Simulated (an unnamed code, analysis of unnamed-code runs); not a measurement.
# monolayer Bi2TeSe2 with Bi_Se, part 2 of 2

We look for the structure, spin, formation energy and gap states of neutral Bi_Se in monolayer Bi2TeSe2. Model: a cell of 45 host atoms with 1 Se taken out and 1 Bi put in.

unnamed code; plane-wave PAW DFT, PBE; supercells relaxed in a periodic cell with vacuum, the primitive cell and the final single points with the Coulomb interaction cut along the normal.

So far. Step 4 (Band edges against the vacuum level): The band edges were searched for over the zone, on the density of this mesh. The valence top lies 5.96 eV and the conduction bottom 4.87 eV below the vacuum level: a gap of 1.08 eV.

### Step 5. Relaxing the neutral defect

Level of this step: plane-wave PAW DFT, PBE, fully periodic cell with vacuum; relaxation of a defect in a monolayer at fixed charge, a uniform background where charged (unnamed code).

Atoms start from random displacements, so no symmetry is imposed. The relaxation runs in a plain periodic cell, 21 Å high against 41 Å with the cut-off, with 14 Å between the perfect sheet and its image; that is cheaper, but a defect with a dipole feels the field of its images there. The electron count is odd, and the moment is held at 1 μB.

Input file q0_M1.relax/input.yaml:

```yaml
crystal:
  lattice:
    - [12.82255566, 0.0, 0.0]
    - [-6.41127783, 11.10465894, 0.0]
    - [0.0, 0.0, 21.0]
  atoms:
    - { symbol: Bi, position: [0.11111111, 0.22222222, 0.60204332] }
    - { symbol: Bi, position: [0.22222222, 0.11111111, 0.39795668] }
    - { symbol: Te, position: [0.33333333, 0.0, 0.5] }
    - { symbol: Se, position: [0.11111111, 0.22222222, 0.32620724] }
    - { symbol: Se, position: [0.22222222, 0.11111111, 0.67379276] }
    - { symbol: Bi, position: [0.11111111, 0.55555556, 0.60204332] }
    - { symbol: Bi, position: [0.22222222, 0.44444444, 0.39795668] }
    - { symbol: Te, position: [0.33333333, 0.33333333, 0.5] }
    - { symbol: Se, position: [0.11111111, 0.55555556, 0.32620724] }
    - { symbol: Se, position: [0.22222222, 0.44444444, 0.67379276] }
    - { symbol: Bi, position: [0.11111111, 0.88888889, 0.60204332] }
    - { symbol: Bi, position: [0.22222222, 0.77777778, 0.39795668] }
    - { symbol: Te, position: [0.33333333, 0.66666667, 0.5] }
    - { symbol: Se, position: [0.11111111, 0.88888889, 0.32620724] }
    - { symbol: Se, position: [0.22222222, 0.77777778, 0.67379276] }
    - { symbol: Bi, position: [0.44444444, 0.22222222, 0.60204332] }
    - { symbol: Bi, position: [0.55555556, 0.11111111, 0.39795668] }
    - { symbol: Te, position: [0.66666667, 0.0, 0.5] }
    - { symbol: Se, position: [0.44444444, 0.22222222, 0.32620724] }
    - { symbol: Se, position: [0.55555556, 0.11111111, 0.67379276] }
    - { symbol: Bi, position: [0.44444444, 0.55555556, 0.60204332] }
    - { symbol: Bi, position: [0.55555556, 0.44444444, 0.39795668] }
    - { symbol: Te, position: [0.66666667, 0.33333333, 0.5] }
    - { symbol: Bi, position: [0.44444444, 0.55555556, 0.32620724] }
    - { symbol: Se, position: [0.55555556, 0.44444444, 0.67379276] }
    - { symbol: Bi, position: [0.44444444, 0.88888889, 0.60204332] }
    - { symbol: Bi, position: [0.55555556, 0.77777778, 0.39795668] }
    - { symbol: Te, position: [0.66666667, 0.66666667, 0.5] }
    - { symbol: Se, position: [0.44444444, 0.88888889, 0.32620724] }
    - { symbol: Se, position: [0.55555556, 0.77777778, 0.67379276] }
    - { symbol: Bi, position: [0.77777778, 0.22222222, 0.60204332] }
    - { symbol: Bi, position: [0.88888889, 0.11111111, 0.39795668] }
    - { symbol: Te, position: [1.0, 0.0, 0.5] }
    - { symbol: Se, position: [0.77777778, 0.22222222, 0.32620724] }
    - { symbol: Se, position: [0.88888889, 0.11111111, 0.67379276] }
    - { symbol: Bi, position: [0.77777778, 0.55555556, 0.60204332] }
    - { symbol: Bi, position: [0.88888889, 0.44444444, 0.39795668] }
    - { symbol: Te, position: [1.0, 0.33333333, 0.5] }
    - { symbol: Se, position: [0.77777778, 0.55555556, 0.32620724] }
    - { symbol: Se, position: [0.88888889, 0.44444444, 0.67379276] }
    - { symbol: Bi, position: [0.77777778, 0.88888889, 0.60204332] }
    - { symbol: Bi, position: [0.88888889, 0.77777778, 0.39795668] }
    - { symbol: Te, position: [1.0, 0.66666667, 0.5] }
    - { symbol: Se, position: [0.77777778, 0.88888889, 0.32620724] }
    - { symbol: Se, position: [0.88888889, 0.77777778, 0.67379276] }
basis:
  ecutwfc: 420
  xc_grid: 2
hamiltonian:
  xc: pbe
kpoints:
  mp_grid: { grid: [1, 1, 1] }
magnetization:
  spin_polarized: true
  initial_magnetization: 1
  spin_locking: { lock_magnetization: hard }
scf:
  occupations: { method: fixed }
  max_iter: 80
output:
  forces: true
relax:
  f_tol: 0.02
  max_steps: 80
  random_displacement: { amplitude: 0.08, seed: 6706 }
```

The run is started by

```console
> dft run input.yaml --threads 4 --pin off --max-ram 10362MiB --backend cpu --events-out ev --progress --plain --runs-dir out
```

Numbers of over 12 decimals in the logs are rounded to 6 here.

The program printed:

```text
[...]
Crystal: 45 atoms, lattice volume = 2990.192 Å³
Basis set: ecut = 420 eV, 58559 PW (Γ), exchange–correlation on 180×180×288 points (8 copies of the dense FFT grid, shifted against one another)
Bands: 422, of which v1, the nominal top of the filled ones, is band 351 counted from 1 (350 counted from 0)
Symmetry: 1 space group operations
k-points: 1
[...]
Starting moments: Σ|m| = 1 μB on 45 of 45 sites
[...]
SCF iter   1: F=—  HF=-391346.305464 eV  |F-HF|=—  |Δ(HF+E_count)|=         —  Δρ=9.79e-3 (↑9.79e-3 ↓9.65e-3)  dr2=3.02e1  dr2_m=3.97e-2  M=1.000 μB ∫|m|=1.013 μB  β_m=0.30  ethr=3.10e-3  ⟨swp⟩=6.0  Hψ=2674  notcnv=0  defer=130
[...]
spin=Collinear: Resta preconditioning applied to the charge; magnetization (m = ρ↑ − ρ↓) channel mixes plain (no charge-response kernel on spin).
SCF iter   2: F=—  HF=-391340.885058 eV  |F-HF|=—  |Δ(HF+E_count)|=    5.42e0  Δρ=5.10e-3 (↑5.10e-3 ↓5.03e-3)  dr2=5.78e0  dr2_m=1.87e-2  M=1.000 μB ∫|m|=1.028 μB  β_m=0.36  ethr=3.10e-3  ⟨swp⟩=3.0  Hψ=1037  notcnv=0  defer=134
[...]
SCF iter  16: F=-391339.814171 eV  HF=-391339.814173 eV  |F-HF|=2.07e-6  |Δ(HF+E_count)|=   8.03e-9  Δρ=2.26e-6 (↑1.81e-6 ↓2.26e-6)  dr2=2.33e-6  dr2_m=2.30e-8  M=1.000 μB ∫|m|=1.150 μB  ethr=1.43e-9  ⟨swp⟩=2.0  Hψ=2359  notcnv=0
SCF 1 converged in 16 iterations: F = -391339.814171 eV  dr2 = 2.33e-6
[...]
relax step   1: F+E_penalty+E_count = -391339.81417071 eV  Δ(F+E_penalty+E_count) = +0.000e0 eV  max|allowed force component| = 2.111e0 eV/Å  Δτ_max = 0.0000 Å  (16 SCF iters, dr2 threshold 1.00e-5 eV, accepted)
[...]
relax step   2: F+E_penalty+E_count = -391340.52300906 eV  Δ(F+E_penalty+E_count) = -7.088e-1 eV  max|allowed force component| = 3.510e-1 eV/Å  Δτ_max = 0.1997 Å  (14 SCF iters, dr2 threshold 1.00e-4 eV, accepted)
relax step   3: F+E_penalty+E_count = -391340.74137380 eV  Δ(F+E_penalty+E_count) = -2.184e-1 eV  max|allowed force component| = 1.641e-1 eV/Å  Δτ_max = 0.1945 Å  (12 SCF iters, dr2 threshold 7.70e-6 eV, accepted)
relax step   4: F+E_penalty+E_count = -391340.78727255 eV  Δ(F+E_penalty+E_count) = -4.590e-2 eV  max|allowed force component| = 1.454e-1 eV/Å  Δτ_max = 0.0661 Å  (11 SCF iters, dr2 threshold 1.68e-6 eV, accepted)
relax step   5: F+E_penalty+E_count = -391340.80438945 eV  Δ(F+E_penalty+E_count) = -1.712e-2 eV  max|allowed force component| = 1.077e-1 eV/Å  Δτ_max = 0.0687 Å  (9 SCF iters, dr2 threshold 4.62e-6 eV, accepted)
relax step   6: F+E_penalty+E_count = -391340.81205669 eV  Δ(F+E_penalty+E_count) = -7.667e-3 eV  max|allowed force component| = 3.470e-2 eV/Å  Δτ_max = 0.0348 Å  (9 SCF iters, dr2 threshold 6.37e-6 eV, accepted)
[...]
relax step   7: F+E_penalty+E_count = -391340.81390440 eV  Δ(F+E_penalty+E_count) = -1.848e-3 eV  max|allowed force component| = 1.601e-2 eV/Å  Δτ_max = 0.0132 Å  (10 SCF iters, accepted)
SCF converged after 10 iterations
Stability checked in part: among states of this total moment the steps that led to this state did not find it unstable. No probe was made; neither looks for a lower state of another moment (fixed_total_moment; see scf.lower_state_search)
Magnetization: 1.0000 μB (351.0000 up, 350.0000 down)
Absolute magnetization: 1.1815 μB (∫|ρ↑−ρ↓|, with the PAW one-centre terms)
[...]
Per-site moments (μB) at R_I (Å): [(0.00250083, 1.170814), (-0.000167574, 1.176223), (0.00611643, 1.332781), [... 42 left out ...]
Free energy (F): -391340.813904 eV
[...]
Internal energy: -391340.813904 eV  (E = F + TS)
E sigma→0 (E₀):  -391340.813904 eV
Fermi energy:    0.837708 (↑ 0.772139, ↓ 0.837708) eV
[...]
--- Forces (eV/Å), atoms counted from 1 ---
  atom   1  Bi     0.00958050    -0.00223281    -0.00098429
  atom   2  Bi    -0.00544103     0.01007886     0.00081206
  [... 1 atom left out ...]
  atom   4  Se     0.00318133    -0.00896797    -0.00406331
  [... 2 atoms left out ...]
  atom   7  Bi     0.00203209     0.01257007     0.00458738
  [... 1 atom left out ...]
  atom   9  Se    -0.00670245    -0.00365926     0.00191903
  [... 9 atoms left out ...]
  atom  19  Se    -0.00195274     0.00240830    -0.00466172
  [... 2 atoms left out ...]
  atom  22  Bi     0.00930472    -0.00431603     0.00063413
  [... 1 atom left out ...]
  atom  24  Bi     0.00216848    -0.00653726    -0.00820330
  [... 2 atoms left out ...]
  atom  27  Bi    -0.00937991     0.01330411     0.01601061
  [... 1 atom left out ...]
  atom  29  Se     0.00728190    -0.00120977    -0.00476909
  [... 9 atoms left out ...]
  atom  39  Se    -0.00868743    -0.00043884    -0.00245046
  [... 4 atoms left out ...]
  atom  44  Se     0.00283833    -0.01091542    -0.00516118
  [... 1 atom left out ...]
  max |Σ_I F_I| component: 1.24e-6 eV/Å
--- Relaxed structure (7 steps of the walk, 7 accepted, 0 SCFs on fresh bases) ---
  F+E_penalty+E_count = -391340.81390440 eV   max|allowed force component| = 1.601e-2 eV/Å
  atoms:
    - { symbol: Bi, position: [0.109666, 0.222950, 0.601399] }
    - { symbol: Bi, position: [0.221033, 0.108490, 0.398849] }
    [... 1 atom left out ...]
    - { symbol: Se, position: [0.109210, 0.222341, 0.329713] }
    [... 2 atoms left out ...]
    - { symbol: Bi, position: [0.218187, 0.438907, 0.401614] }
    [... 1 atom left out ...]
    - { symbol: Se, position: [0.115573, 0.555898, 0.328728] }
    [... 9 atoms left out ...]
    - { symbol: Se, position: [0.445841, 0.221536, 0.329459] }
    [... 2 atoms left out ...]
    - { symbol: Bi, position: [0.550577, 0.440906, 0.399744] }
    [... 1 atom left out ...]
    - { symbol: Bi, position: [0.442161, 0.554578, 0.307108] }
    [... 2 atoms left out ...]
    - { symbol: Bi, position: [0.553096, 0.774792, 0.396987] }
    [... 1 atom left out ...]
    - { symbol: Se, position: [0.446090, 0.891147, 0.328492] }
    [... 9 atoms left out ...]
    - { symbol: Se, position: [0.773914, 0.556689, 0.328137] }
    [... 4 atoms left out ...]
    - { symbol: Se, position: [0.776912, 0.889626, 0.328048] }
    [... 1 atom left out ...]
```

Run time: 10 min. Hardware: 4 threads of Arm Neoverse V1, shared host; peak memory 6.1 GiB.

In the next tables energies count from the displaced start, and moves from the positions in the input.

Step by step:

```tsv
step	energy less that of the first step (eV)	largest force component (eV/Å)
1	0.0000	2.1112
2	-0.7088	0.3510
3	-0.9272	0.1641
4	-0.9731	0.1454
5	-0.9902	0.1077
6	-0.9979	0.0347
7	-0.9997	0.0160
```

The atoms that moved most (Å, from the sites as typed, ahead of the random displacement, the mean shift of all atoms taken out):

```tsv
atom	dx	dy	dz	length
Bi24	-0.020	-0.016	-0.401	0.402
Bi31	-0.025	-0.053	0.116	0.130
Te23	0.125	0.016	0.023	0.128
Te18	0.014	0.089	0.086	0.125
Bi7	-0.013	-0.067	0.076	0.103
Te38	-0.096	0.014	-0.005	0.097
Se5	0.005	0.055	-0.066	0.086
Se35	0.078	-0.027	-0.003	0.082
```

The atoms nearest to the centre after the run:

```tsv
atom	distance (Å)
Bi24	0.402
Bi27	2.852
Bi22	2.898
Bi7	2.970
Se39	4.218
Se9	4.219
Se44	4.274
Se4	4.286
Se19	4.293
Se29	4.293
```

With the common shift of the atoms taken out, the largest displacement is 0.40 Å, and the sheet with its defect is 0.41 Å thicker than the perfect one.

### Step 6. Energies and states on the vacuum scale

Single points with the cut-off give energies without the images along the normal, and levels against the vacuum; the images in the plane remain.

The cell differs from the one that the last finished run ended in (c 21.000 → 41.000 Å).

Input file q0_M1.point.pbe/input.yaml:

```yaml
crystal:
  lattice:
    - [12.82255566, 0.0, 0.0]
    - [-6.41127783, 11.10465894, 0.0]
    - [0.0, 0.0, 41.0]
  atoms:
    - { symbol: Bi, position: [0.10966572, 0.22295041, 0.55193589] }
    - { symbol: Bi, position: [0.22103305, 0.10848978, 0.44819104] }
[... 4 atom lines left out ...]
    - { symbol: Bi, position: [0.21818712, 0.43890736, 0.44960704] }
[... 1 atom line left out ...]
    - { symbol: Se, position: [0.11557309, 0.55589765, 0.41227544] }
[... 12 atom lines left out ...]
    - { symbol: Bi, position: [0.55057733, 0.4409058, 0.44864921] }
[... 1 atom line left out ...]
    - { symbol: Bi, position: [0.44216127, 0.55457806, 0.40120166] }
[... 2 atom lines left out ...]
    - { symbol: Bi, position: [0.55309551, 0.77479218, 0.44723707] }
[... 11 atom lines left out ...]
    - { symbol: Se, position: [0.77391378, 0.55668929, 0.41197278] }
[... 5 atom lines left out ...]
    - { symbol: Se, position: [0.89298813, 0.78099185, 0.58793553] }
  periodic: [true, true, false]
basis:
  ecutwfc: 420
  xc_grid: 2
hamiltonian:
  xc: pbe
kpoints:
  mp_grid: { grid: [1, 1, 1] }
magnetization:
  spin_polarized: true
  initial_magnetization: 1
  spin_locking: { lock_magnetization: hard }
scf:
  occupations: { method: fixed }
  max_iter: 80
output:
  forces: true
  eigenvalues: true
  eigenstates: { localisation: true }
  populations: true
checkpoint:
  write: "../q0_M1.point.pbe.run"
  compress: false
  write_wavefunctions: false
  write_every: 100000
```

The program printed:

```text
[...]
Crystal: 45 atoms, lattice volume = 5837.994 Å³
Basis set: ecut = 420 eV, 114149 PW (Γ), exchange–correlation on 180×180×576 points (8 copies of the dense FFT grid, shifted against one another)
Bands: 422, of which v1, the nominal top of the filled ones, is band 351 counted from 1 (350 counted from 0)
Symmetry: 1 space group operations
[...]
k-points: 1
[...]
Starting moments: Σ|m| = 1 μB on 45 of 45 sites
[...]
SCF iter   1: F=—  HF=-391347.132213 eV  |F-HF|=—  |Δ(HF+E_count)|=         —  Δρ=6.96e-3 (↑6.96e-3 ↓6.87e-3)  dr2=2.98e1  dr2_m=4.39e-2  M=1.000 μB ∫|m|=1.012 μB  β_m=0.30  ethr=3.10e-3  ⟨swp⟩=7.0  Hψ=3010  notcnv=0  defer=130
[...]
SCF iter  19: F=-391340.812437 eV  HF=-391340.812437 eV  |F-HF|=3.55e-9  |Δ(HF+E_count)|=   2.97e-9  Δρ=9.46e-8 (↑9.46e-8 ↓8.68e-8)  dr2=1.76e-9  dr2_m=3.27e-10  M=1.000 μB ∫|m|=1.179 μB  ethr=2.31e-12  ⟨swp⟩=4.0  Hψ=1853  notcnv=0
SCF 1 converged in 19 iterations: F = -391340.812437 eV  dr2 = 1.76e-9
[...]
SCF converged after 19 iterations
[...]
the last check of whether an eigenvalue changes by more than its tolerance under the output density was not made (no_room)
Magnetization: 1.0000 μB (351.0000 up, 350.0000 down)
Absolute magnetization: 1.1816 μB (∫|ρ↑−ρ↓|, with the PAW one-centre terms)
[...]
Per-site moments (μB) at R_I (Å): [(0.0025013, 1.170814), (-0.000167597, 1.176223), (0.00612888, 1.332781), [... 42 left out ...]
Free energy (F): -391340.812437 eV
[...]
Internal energy: -391340.812437 eV  (E = F + TS)
E sigma→0 (E₀):  -391340.812437 eV
Fermi energy:    -5.751082 (↑ -5.816571, ↓ -5.751082) eV
[...]
--- Forces (eV/Å), atoms counted from 1 ---
  atom   1  Bi     0.00954786    -0.00202327     0.00207703
  atom   2  Bi    -0.00550206     0.01008077     0.00383222
  [... 1 atom left out ...]
  atom   4  Se     0.00313420    -0.00896889    -0.00544210
  [... 2 atoms left out ...]
  atom   7  Bi     0.00305342     0.01335746     0.00623195
  [... 1 atom left out ...]
  atom   9  Se    -0.00680764    -0.00378133     0.00051528
  [... 9 atoms left out ...]
  atom  19  Se    -0.00187532     0.00254887    -0.00603950
  [... 2 atoms left out ...]
  atom  22  Bi     0.00865360    -0.00381900     0.00247226
  [... 1 atom left out ...]
  atom  24  Bi     0.00211885    -0.00694448    -0.00590072
  [... 2 atoms left out ...]
  atom  27  Bi    -0.00945310     0.01254960     0.01804607
  [... 1 atom left out ...]
  atom  29  Se     0.00750426    -0.00114666    -0.00614323
  [... 9 atoms left out ...]
  atom  39  Se    -0.00872135    -0.00062448    -0.00384713
  [... 4 atoms left out ...]
  atom  44  Se     0.00264248    -0.01088735    -0.00653867
  [... 1 atom left out ...]
  max |Σ_I F_I| component: 8.93e-5 eV/Å
--- Band table (eV) ---
[...]
° read free of the cell's end (the report's vacuum.weakly_bound_levels)
--- Löwdin populations: 45 sites ---
  site symbol       q [e]    m [muB]
     0     Bi     14.4017     0.0017
     1     Bi     14.3994    -0.0005
  [... 1 atom left out ...]
     3     Se     16.3435     0.0054
  [... 2 atoms left out ...]
     6     Bi     14.5289     0.0266
  [... 1 atom left out ...]
     8     Se     16.3562     0.0105
  [... 9 atoms left out ...]
    18     Se     16.3391     0.0023
  [... 2 atoms left out ...]
    21     Bi     14.5455     0.0070
  [... 1 atom left out ...]
    23     Bi     14.9633     0.4549
  [... 2 atoms left out ...]
    26     Bi     14.5590    -0.0167
  [... 1 atom left out ...]
    28     Se     16.3371     0.0043
  [... 9 atoms left out ...]
    38     Se     16.3559     0.0066
  [... 4 atoms left out ...]
    43     Se     16.3405     0.0075
  [... 1 atom left out ...]
  spilling = 0.002449 (of n_electrons = 701.000000)
```

The job ended after 6.1 min (4 threads; peak memory 8.1 GiB; 24 min of CPU time).

With the cut-off the largest force on the relaxed structure is 0.024 eV/Å, so the structure stays at rest.

States next to the filling edge at the first k-point, on the run's own zero (eigenstates.tsv). The participation number counts the atoms that a state is spread over, of 45; bands count from 0.

```tsv
spin	band	energy (eV)	occupation	participation	largest share on	share
down	344	-6.145	1.00	16.0	Te28	0.17
down	345	-6.132	1.00	19.4	Te18	0.15
down	346	-6.017	1.00	15.0	Te13	0.15
down	347	-5.997	1.00	16.7	Te28	0.15
down	348	-5.880	1.00	10.7	Bi24	0.26
down	349	-5.751	1.00	8.9	Bi24	0.25
down	350	-5.556	0.00	6.9	Bi24	0.31
down	351	-4.770	0.00	34.2	Bi21	0.05
down	352	-4.279	0.00	29.0	Bi37	0.07
down	353	-4.266	0.00	29.6	Bi11	0.08
down	354	-4.237	0.00	30.1	Bi6	0.06
up	345	-6.148	1.00	17.3	Te28	0.14
up	346	-6.036	1.00	14.2	Te13	0.15
up	347	-6.006	1.00	16.6	Te28	0.15
up	348	-5.945	1.00	11.5	Bi24	0.25
up	349	-5.858	1.00	7.6	Bi24	0.29
up	350	-5.817	1.00	8.6	Bi24	0.24
up	351	-4.774	0.00	34.3	Bi21	0.05
up	352	-4.285	0.00	29.0	Bi37	0.07
up	353	-4.270	0.00	29.6	Bi11	0.09
up	354	-4.248	0.00	30.7	Bi17	0.05
up	355	-4.236	0.00	29.5	Bi16	0.06
```

Under PBE at the zone centre alone, the highest filled state is spin down, spread over 9 of 45 atoms, and the lowest empty one, 0.19 eV above it, is spin down, spread over 7 of 45 atoms.

Valence electrons by atom (Löwdin), nearest atoms first, with the excess over far atoms of the same element, which can also hold differences between inequivalent host sites (the log counts sites from 0):

```tsv
atom	distance from the centre (Å)	electrons	excess
Bi24	0.40	14.963	0.558
Bi27	2.85	14.559	0.154
Bi22	2.90	14.546	0.140
Bi7	2.97	14.529	0.124
Se39	4.22	16.356	0.019
Se9	4.22	16.356	0.019
Se44	4.27	16.341	0.003
Se4	4.29	16.344	0.006
```

The largest moments in the atoms' spheres: Bi24 0.21, Te38 0.13, Te23 0.09, Se5 0.03, Bi7 0.02, Te18 0.01 μB.

Formation energy from total energies, with Se (trigonal (grey) selenium) and Bi (A7 rhombohedral) as references:

```tsv
total moment (μB)	formation energy (eV)
1	1.59
```

Levels in the gap that spread over about a quarter of the atoms at most (wider ones, and those within about 0.1 eV of an edge, are left out):

```tsv
spin	occupation	above the perfect sheet's valence top (eV)	atoms it spreads over
down	1.00	0.20	8.9
down	0.00	0.40	6.9
up	1.00	0.14	8.6
```

### Step 7. What came out

```
valence top of the perfect sheet below vacuum                               : 5.96 eV
gap of the perfect sheet (PBE)                                              : 1.08 eV
largest displacement, common shift taken out                                : 0.40 Å
atoms nearest to the centre                                                 : Bi 0.40, Bi 2.85, Bi 2.90, Bi 2.97, Se 4.22, Se 4.22, Se 4.27 Å
formation energy, elements as references (PBE)                              : 1.59 eV
moment of the lowest state among those obtained                             : 1 μB
levels over 0.1 eV inside the gap, on about a quarter of the atoms or fewer : 3
```

In words: Under PBE the neutral defect costs 1.59 eV against the perfect sheet and the elements' reference phases, with the moment held at 1 μB, the only one obtained. 3 localised Kohn–Sham levels lie inside the gap, counting those on about a quarter of the atoms or fewer and clear of the band edges; the highest filled one is 0.20 eV above the valence top; the lowest empty one is 0.68 eV below the conduction bottom. What this leaves open: the images lie 12.8 Å apart in the plane; semilocal functionals make the gap too small and spread bound carriers; Kohn–Sham levels are not transition levels, and excitons, strong in sheets, are left out; spin–orbit coupling, which matters for the heavy atoms here, is left out; a free-standing sheet, no substrate.

[Logs are printed without paths, hosts, clocks, repeated set-up lines and the standing remarks that a program may print on its own settings, such as how far it seeks lower states.]

[Hosts, paths, dates, database ids (printed as entryN), source tags and the programs' standing remarks are cut or masked in the printed files.]

[Maps of the electrostatic potential energy from the unnamed code leave out the sawtooth potential of an applied field or a dipole correction, so their vacuum need not be flat.]
